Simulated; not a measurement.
# ZrO2 (P2_1/c): Cu_Zr, q = +1, part 2 of 2

Aim: the structure, spin and electronic states of Cu_Zr in ZrO2 (P2_1/c) with charge +1. The model is a cell of 96 host atoms with 1 Zr taken out and 1 Cu put in.

Plane-wave PAW DFT, r2SCAN; relaxation and single points of a defect supercell at fixed charge in a uniform background.

So far: The starting structure; Geometry, r2SCAN.

### 2. Geometry, r2SCAN (continued)

Level of this step: plane-wave PAW DFT, r2SCAN; relaxation of all atoms of a defect supercell at fixed charge in a uniform background; PAW set soft_1.

Relaxation path:

```
step  energy less that of the first step (eV)  largest force component (eV/Å)
   1                                   0.0000                          1.7885
   2                                  -1.1393                          0.8644
   3                                  -1.9435                          0.6819
   4                                  -2.0526                          0.3022
   5                                  -2.1127                          0.2279
   6                                  -2.1192                          0.5576
   7                                  -2.1755                          0.2687
   8                                  -1.9117                          1.1037
   9                                  -2.2024                          0.1263
  10                                  -2.0613                          0.6383
  11                                  -2.2082                          0.0969
  12                                  -2.2103                          0.0274
  13                                  -2.2108                          0.0180
```

Relaxation steps 8, 10 were tried and not accepted.

The atoms that moved most (Å, from the sites as typed, ahead of the random displacement, the mean shift of all atoms taken out):

```
atom      dx      dy      dz  length
Cu88  -0.049  -0.167  -0.265   0.317
 O93   0.183   0.167   0.182   0.307
 O90   0.142  -0.199  -0.008   0.244
 O68   0.023   0.170  -0.014   0.172
 O48   0.062  -0.117  -0.029   0.136
 O91  -0.050  -0.039   0.084   0.106
Zr87   0.019   0.036   0.072   0.083
 O47   0.031  -0.018  -0.066   0.075
```

The largest force component ends at 0.0180 eV/Å, within the tolerance of 0.02 eV/Å. The energy fell by 2.21 eV, counted from the randomly displaced start.

Neighbours of Cu88 at the end:

```
atom  distance (Å)
 O24         1.932
 O77         1.979
 O58         2.009
 O90         2.034
 O91         2.111
 O68         2.149
 O93         2.856
 Zr1         3.138
```

### 3. Levels and charges at this geometry

Defect states can disperse in a cell of this size, so the energy is taken again at a 2×2×2 shifted mesh, on the relaxed structure. This run also reports how far each state near the gap is spread, and the spin density at the nuclei.

The sampling is now a 2×2×2 shifted mesh.

Input file qp1_M4.point/input.yaml:

```yaml
crystal:
  checkpoint: "../qp1_M4.relax.run"
  host: checkpoint
total_charge: 1
basis:
  ecutwfc: 500
  xc_grid: 2
hamiltonian:
  xc: r2scan
  pseudopotentials: { kind: paw, paw: { folder: soft_1 } }
kpoints:
  mp_grid: { grid: [2, 2, 2], shift: [0.5, 0.5, 0.5] }
magnetization:
  spin_polarized: true
  initial_magnetization: 4
  spin_locking: { lock_magnetization: hard }
scf:
  occupations: { method: fermi_dirac, width: 0.01 }
  max_iter: 60
output:
  forces: true
  eigenvalues: true
  charged_corrections:
    epsilon: [[5.41, 0.0, 0.17], [0.0, 5.46, 0.0], [0.17, 0.0, 5.06]]
    static_epsilon: [[24.57, 0.0, 1.56], [0.0, 22.75, 0.0], [1.56, 0.0, 17.9]]
    defect_position: [0.638072, 0.521056, 0.60488]
  eigenstates: { localisation: true }
  populations: true
  efg: {}
checkpoint:
  read: "../qp1_M4.relax.run"
  write: "../qp1_M4.point.run"
  compress: false
  write_wavefunctions: false
  write_every: 100000
```

Command:

```bash
> dft run input.yaml --threads 5 --pin off --max-ram 37683MiB --backend cuda --events-out ev --progress --plain --runs-dir out
```

Numbers of over 12 decimals in the logs are rounded to 6 here.

The log of the run:

```text
[...]
crystal.checkpoint: the structure is that of <dir>, a `relax` run, at its step 13: its result, under r2scan at a charge of 1 e; 96 atoms read, 1 with a starting moment; crystal.structure_sha256 for this input is
Zr: output.efg is read without spin–orbit coupling, which moves field gradients at and beside such atoms by some per cent and up to a factor of two; PAW files take it under magnetization.noncollinear and magnetization.spin_orbit
[...]
concurrent solve slots: 4 of 5 are kept, ahead of what memory takes: no pass of the eigensolver takes more rounds on 4
[...]
GPU FFT provider: cuFFT
GPU libraries: cuBLAS 13.8.2, cuFFT 12.4.0, cuSOLVER 12.3.4
Crystal: 96 atoms, lattice volume = 1132.759 Å³
Basis set: ecut = 500 eV, 28759 PW (Γ), exchange–correlation on 160×160×160 points (8 copies of the dense FFT grid, shifted against one another)
Bands: 485, of which v1, the nominal top of the filled ones, is band 387 counted from 1 (386 counted from 0)
Symmetry: 1 space group operations
[...]
k-points: 4 of 8 (time reversal used)
[...]
Stability of the state it starts from, as read at its close in the collinear treatment: not read, because the mixer in use, unlike msr1, does not test its closes by its own steps (another_mixer); its run was given moments
Starting moments: Σ|m| = 4 μB on 1 of 96 sites; this step starts from the density that it was given
[...]
GPU buffer pool allocated for 512000 grid points (all kernels)
[...]
SCF iter   8: F=-173258.177882 eV  HF=-173258.177882 eV  |F-HF|=4.37e-10  |Δ(HF+E_count)|=   4.26e-8  Δρ=2.00e-6 (↑1.41e-6 ↓2.00e-6)  dr2=7.00e-8  dr2_τ=1.18e-9  dr2_m=4.18e-9  M=4.000 μB ∫|m|=4.517 μB  ethr=1.29e-11  ⟨swp⟩=4.2  Hψ=10363  notcnv=0
SCF 1 converged in 8 iterations: F = -173258.177882 eV  dr2 = 7.00e-8
[...]
this state was not tested for a lower state beside it, because the mixer in use, unlike msr1, does not test its closes by its own steps (another_mixer; see scf.mixing.algorithm and scf.lower_state_search)
SCF converged after 8 iterations
Magnetization: 4.0000 μB (389.0000 up, 385.0000 down)
Absolute magnetization: 4.5167 μB (∫|ρ↑−ρ↓|, with the PAW one-centre terms)
[...]
Per-site moments (μB) at R_I (Å): [(-0.00264072, 0.846393), (-0.00017077, 0.852519), (0.000171701, 0.846223), [... 93 left out ...]
Free energy (F): -173258.177882 eV
[...]
Internal energy: -173258.177882 eV  (E = F + TS)
E sigma→0 (E₀):  -173258.177882 eV
Fermi energy:    9.997734 (↑ 11.976250, ↓ 9.988942) eV
[...]
--- Forces (eV/Å), atoms counted from 1 ---
  atom   1  Zr     0.00547744     0.00015855     0.00159348
  atom   2  Zr     0.00512337    -0.00293782    -0.00272719
  [... 21 atoms left out ...]
  atom  24  O     -0.00573784    -0.01505877    -0.01166542
  [... 33 atoms left out ...]
  atom  58  O     -0.00075530     0.00899079    -0.00609244
  [... 3 atoms left out ...]
  atom  62  Zr    -0.01308356     0.00039531    -0.00068517
  [... 5 atoms left out ...]
  atom  68  O     -0.00042082    -0.00298716    -0.00941197
  [... 8 atoms left out ...]
  atom  77  O     -0.00111651     0.01564344     0.00407265
  [... 10 atoms left out ...]
  atom  88  Cu    -0.00982461    -0.00860636     0.01911333
  [... 1 atom left out ...]
  atom  90  O      0.00646022    -0.00808126    -0.00306577
  atom  91  O      0.00361007    -0.00474803    -0.00116171
  [... 1 atom left out ...]
  atom  93  O     -0.00174684     0.01364319    -0.00899186
  [... 3 atoms left out ...]
  max |Σ_I F_I| component: 9.84e-4 eV/Å
--- PAW observables at the nuclei: V_zz in 10²¹ V/m², potentials from the cell's mean, atoms counted from 1 ---
  atom   1  Zr V_zz =    +5.478162   η = 0.1432   by run symmetry: allowed
            electrostatic potential = -5924.493788 V   contact ρ = 508398.758244 e/Å³   contact ρ_s (e/Å³): all electrons -0.117294, valence -0.121006
  [... 44 lines on atoms farther from the defect left out ...]
  atom  24  O  V_zz =    +6.670244   η = 0.1380   by run symmetry: allowed
[...]
atom  58  O  V_zz =    +5.998589   η = 0.1876   by run symmetry: allowed
[...]
atom  62  Zr V_zz =    +5.293741   η = 0.3074   by run symmetry: allowed
[...]
atom  68  O  V_zz =    +4.368808   η = 0.5675   by run symmetry: allowed
[...]
atom  77  O  V_zz =    +6.646451   η = 0.2178   by run symmetry: allowed
[...]
atom  88  Cu V_zz =    +2.693936   η = 0.6091   by run symmetry: allowed
[...]
atom  90  O  V_zz =   +17.361613   η = 0.4732   by run symmetry: allowed
[...]
atom  91  O  V_zz =    +4.480720   η = 0.3329   by run symmetry: allowed
[...]
atom  93  O  V_zz =   +15.003619   η = 0.0396   by run symmetry: allowed
[...]
F Makov-Payne    = n/a  (the rows are of the electrons' constant alone; dft place-levels tells what screens the charge)
[...]
--- Band table (eV; the first three rows and the last of 8) ---
[...]
[... further k-points left out ...]
--- Löwdin populations: 96 sites ---
  site symbol       q [e]    m [muB]
     0     Zr     10.4467    -0.0118
     1     Zr     10.4337    -0.0008
  [... 21 atoms left out ...]
    23      O      6.7353     0.2587
  [... 33 atoms left out ...]
    57      O      6.7668     0.1688
  [... 3 atoms left out ...]
    61     Zr     10.4335    -0.0059
  [... 5 atoms left out ...]
    67      O      6.7769     0.2024
  [... 8 atoms left out ...]
    76      O      6.7089     0.2913
  [... 10 atoms left out ...]
    87     Cu     17.4915     0.8569
  [... 1 atom left out ...]
    89      O      6.4926     0.9750
    90      O      6.7791     0.1976
  [... 1 atom left out ...]
    92      O      6.5091     0.6498
  [... 3 atoms left out ...]
  spilling = 0.004174 (of n_electrons = 774.000000)
```

It took 33 s on 1 × NVIDIA H100 80GB HBM3 with 5 threads of AMD EPYC 7R13 (Zen 3), shared host; peak memory 4.1 GiB.

Under r2SCAN at a 2×2×2 shifted mesh the largest force component on this structure is 0.02 eV/Å.

States next to the filling edge at the first k-point, on the run's own zero (eigenstates.tsv). The participation number counts the atoms that a state is spread over, of 96; bands count from 0.

```
spin  band  energy (eV)  occupation  participation  largest share on  share
down   379        9.459        1.00           42.9               O24   0.07
down   380        9.510        1.00           38.2               O24   0.07
down   381        9.560        1.00           53.5               O68   0.04
down   382        9.633        1.00           28.1               O24   0.13
down   383        9.747        1.00           21.0               O24   0.10
down   384        9.781        1.00           21.3               O59   0.07
down   385       10.191        0.00            3.7               O93   0.49
down   386       10.476        0.00            2.4               O90   0.64
down   387       11.164        0.00            3.4              Cu88   0.51
down   388       11.377        0.00            3.8              Cu88   0.47
down   389       14.181        0.00           60.4              Zr37   0.03
  up   383        9.482        1.00           49.4               O78   0.04
  up   384        9.530        1.00           40.6               O58   0.05
  up   385        9.580        1.00           41.9               O58   0.05
  up   386        9.698        1.00           22.5               O24   0.08
  up   387        9.742        1.00           29.8              Cu88   0.06
  up   388        9.790        1.00           21.0              Cu88   0.11
  up   389       14.173        0.00           60.8              Zr37   0.03
  up   390       14.254        0.00           53.8              Zr38   0.06
  up   391       14.364        0.00           53.1              Zr37   0.04
  up   392       14.459        0.00           43.8              Zr38   0.06
  up   393       14.501        0.00           38.7              Zr37   0.05
```

Under r2SCAN at the first k-point of a 2×2×2 shifted mesh, the highest filled state is spin up, spread over 21 of 96 atoms, and the lowest empty one, 0.40 eV above it, is spin down, spread over 4 of 96 atoms.

Löwdin populations of the atoms near the centre, and their excess over far atoms of the same element, which can also hold differences between inequivalent host sites (the log counts sites from 0):

```
atom  distance from the centre (Å)  electrons  excess
Cu88                          0.31     17.492       -
 O90                          1.82      6.493  -0.229
 O68                          2.04      6.777   0.055
 O24                          2.08      6.735   0.014
 O91                          2.08      6.779   0.057
 O77                          2.16      6.709  -0.013
 O58                          2.24      6.767   0.045
 O93                          2.56      6.509  -0.213
```

The largest moments in the atoms' spheres: Cu88 1.02, O90 0.83, O93 0.58, O77 0.24, O24 0.21, O68 0.18 μB.

Isotropic hyperfine couplings from the contact spin densities (Fermi contact term with core polarisation, no dipolar part), the largest:

```
atom  isotope  distance from the centre (Å)  contact spin density (e/Å³)  A (MHz)
Cu88     63Cu                          0.31                        -2.51   -110.3
 O90      17O                          1.82                         1.38    -30.9
 O24      17O                          2.08                        0.800    -18.0
 O77      17O                          2.16                        0.681    -15.3
 O93      17O                          2.56                        0.654    -14.7
 O58      17O                          2.24                        0.651    -14.6
 O68      17O                          2.04                        0.583    -13.1
 O91      17O                          2.08                        0.546    -12.3
Zr14     91Zr                          3.92                        0.343     -5.3
 O95      17O                          4.96                        0.222     -5.0
```

From the caveats of place-levels on the r2SCAN run of this state at a 2×2×2 shifted mesh, each cut to its opening words:

- charge +1 (4 μB): the far atoms show a dipole or second moment of the defect's charge, for which the correction takes or leaves out 0.078 eV: further moments aren't read, and [...]
- charge +1 (4 μB): its displacements don't fall off away from the defect: farther atoms stand 0.019 Å off the host's places
- charge +1 (4 μB): flagged: stability check not made

### 4. What came out

```json
{"charge": "+1", "total moment": "4.00 μB, locked in the input", "energy gained in the first finished relaxation of this state as set up": "2.21 eV, from the randomly displaced start", "largest displacement from the ideal sites": "0.32 Å", "neighbours of Cu88": "O 1.93, O 1.98, O 2.01, O 2.03, O 2.11, O 2.15 Å", "move of Cu88 off its site": "0.32 Å", "highest filled state at the first k-point": "spin up, spread over 21 of 96 atoms", "lowest empty state at the first k-point": "0.40 eV above it, spin down, spread over 4 of 96 atoms", "largest moment in an atom's sphere": "1.02 μB on Cu88", "largest contact hyperfine coupling": "-110 MHz (63Cu, Cu88)"}
```

In words: At charge +1 the cell relaxes by 2.21 eV from its start (a figure that depends in part on that start) in its first finished relaxation; after the last one (r2SCAN) atoms stand up to 0.32 Å from the ideal sites; at the first k-point the highest filled state is spread over 21 of 96 atoms and the lowest empty one lies 0.40 eV above it. place-levels (r2SCAN) holds charge +1 at 2 μB (lowest), 4 μB (0.08 eV over the lowest) and 0 μB (0.14 eV over the lowest), and puts (+1/0) at 0.00 eV above the valence top, with a gap of 4.16 eV. The energy fell by 2.211 eV from the randomly displaced start; against the sites as typed, Cu88 ends farthest off, by 0.32 Å, once the mean shift is taken out. Limits: r2SCAN makes the gap too small and tends to spread out bound carriers.

[Logs are printed without paths, hosts, clocks, repeated set-up lines and the standing remarks that a program may print on its own settings, such as how far it seeks lower states.]

[Hosts, paths, dates, database ids (printed as entryN), source tags and the programs' standing remarks are cut or masked in the printed files.]

[A defect's name tells the site on which it was built; relaxed atoms can leave that site.]

[For some hosts the program warned that the k-mesh of the response run may be too coarse for force constants and the static dielectric constant; such warnings are not shown here.]
